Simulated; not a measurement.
Planning a run of the program on AgSbO3 (Fd-3m). The input:

```yaml
crystal:
  lattice:
    - [0.0, 5.12212, 5.12212]
    - [5.12212, 0.0, 5.12212]
    - [5.12212, 5.12212, 0.0]
  atoms:
    - { symbol: Ag, position: [0.125, 0.125, 0.125] }
    - { symbol: Ag, position: [0.625, 0.125, 0.125] }
    - { symbol: Ag, position: [0.125, 0.125, 0.625] }
    - { symbol: Ag, position: [0.125, 0.625, 0.125] }
    - { symbol: Sb, position: [0.625, 0.625, 0.625] }
    - { symbol: Sb, position: [0.125, 0.625, 0.625] }
    - { symbol: Sb, position: [0.625, 0.625, 0.125] }
    - { symbol: Sb, position: [0.625, 0.125, 0.625] }
    - { symbol: O, position: [0.551006, 0.948994, 0.948994] }
    - { symbol: O, position: [0.698994, 0.301006, 0.698994] }
    - { symbol: O, position: [0.948994, 0.551006, 0.551006] }
    - { symbol: O, position: [0.301006, 0.698994, 0.301006] }
    - { symbol: O, position: [0.948994, 0.551006, 0.948994] }
    - { symbol: O, position: [0.698994, 0.698994, 0.301006] }
    - { symbol: O, position: [0.551006, 0.948994, 0.551006] }
    - { symbol: O, position: [0.301006, 0.301006, 0.698994] }
    - { symbol: O, position: [0.698994, 0.301006, 0.301006] }
    - { symbol: O, position: [0.948994, 0.948994, 0.551006] }
    - { symbol: O, position: [0.301006, 0.698994, 0.698994] }
    - { symbol: O, position: [0.551006, 0.551006, 0.948994] }
kpoints:
  mp_grid: { grid: [4, 4, 4] }
  band_path:
    path:
      - [0.0, 0.0, 0.0]
      - [0.5, 0.0, 0.5]
      - [0.625, 0.25, 0.625]
      - [0.375, 0.375, 0.75]
      - [0.5, 0.5, 0.5]
      - [0.5, 0.25, 0.75]
    npoints: 1
hamiltonian:
  xc: hse06
scf:
  occupations: { method: fixed }
  n_extra_bands: 10
output:
  eigenvalues: true
```

```sh
dft run input.yaml --threads 24 --pin off --max-ram 82944MiB --backend cuda --events-out ev --progress --plain --runs-dir out --devices 1 --max-vram 78GiB
```

How long will it take on 1 × NVIDIA GB200 (shared by 2 runs) with 24 threads of Arm Neoverse V2, shared host, and how much memory?

It took 22 s; on shared hardware allow 11 s to 45 s. Peak host memory was 2.8 GiB. The sizes that set the cost: 5209 plane waves a state, 8 irreducible k points and 16 SCF cycles.

Exact exchange couples every pair of k points and filled bands, so it costs far more than a semilocal run.

[Paths, hosts, dates, memory and timing lines, banners, echoed tables and standing remarks are left out of the program output.]

[Logs are printed without paths, hosts, clocks, repeated set-up lines and the standing remarks that a program may print on its own settings, such as how far it seeks lower states.]

[Runs of the session that timed out or met a known fault of the program may be left out.]

[Cells called generated may have been cut or substituted from an entry of the Crystallography Open Database or the Materials Project.]

[Hosts, paths, dates, database ids (printed as entryN), source tags and the programs' standing remarks are cut or masked in the printed files.]
